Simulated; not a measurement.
Computed results, one entry a study.

## How MnO2 (Pyrolusite) absorbs and reflects light

The structure is tetragonal, space group P4_2/mnm (No. 136). Conventional cell: a = 4.398 Å, b = 4.398 Å, c = 2.873 Å, α = 90.00°, β = 90.00°, γ = 90.00°. Nearest to Mn lie 6 O at 1.88 to 1.90 Å. O has 3 Mn at 1.88 to 1.90 Å nearest. Farther neighbours and most contacts between anions are not listed.

```
Mn O
1.0
     4.39830    0.00000    0.00000
     0.00000    4.39830    0.00000
     0.00000    0.00000    2.87300
Mn O
2 4
Cartesian
  2.1991 2.1991 1.4365
  0.0000 0.0000 0.0000
  3.5413 0.8570 1.4365
  3.0562 3.0562 0.0000
  0.8570 3.5413 1.4365
  1.3421 1.3421 0.0000
```

* method: DFT, PBE, plane-wave PAW, default files, scalar-relativistic, independent-particle optical response without local fields
* program: unnamed code
* settings: response mesh 6×6×8, line width 0.15 eV, cutoff 420 eV, Fermi-Dirac occupations, smearing width 0.05 eV, collinear spin, starting moments 4 4 0 0 0 0 μB
* cost: 1 run, 4 min in all on 4 threads of Intel Xeon at 2.50GHz (Skylake/Cascade Lake), shared host (the runs of this entry)
* notes: In doubt: warnings of the run leave room for a lower electronic state, so energies may not be the lowest and differences between runs may mislead. The run is spin-polarised, with a total moment of 5.99 μB a cell (absolute 6.14). The program’s warnings: optics band completion, optics on partly filled bands and other magnetic order. Bands touch or overlap by little at this level, so the carriers are few and their weight hangs on smearing, mesh and functional. The Fermi-Dirac width of 0.05 eV acts as an electron temperature of 580 K in the carriers’ term. The carriers’ part of the response depends strongly on the k-mesh. The magnetic state comes from one start and need not be the lowest.
* Drude plasma energy, first axis: 0.625 eV
* centre of weight of the strongest loss peak in the window, first axis: 9.34 eV

At this level (PBE, independent particles) MnO2 is a semimetal or has a tiny gap, with few carriers whose number hangs on mesh and smearing, and a Drude plasma energy of 0.6 eV along x, 0.6 eV along y and 0.5 eV along z; it reflects 42 % at 550 nm for E ∥ x. Along x the bare Drude plasma energy is 0.6 eV; Re ε first rises through zero at 0.18 eV, far lower, because interband transitions screen the carriers.

[Logs are printed without paths, hosts, clocks, repeated set-up lines and the standing remarks that a program may print on its own settings, such as how far it seeks lower states.]

[Hosts, paths, dates, database ids (printed as entryN), source tags and the programs' standing remarks are cut or masked in the printed files.]
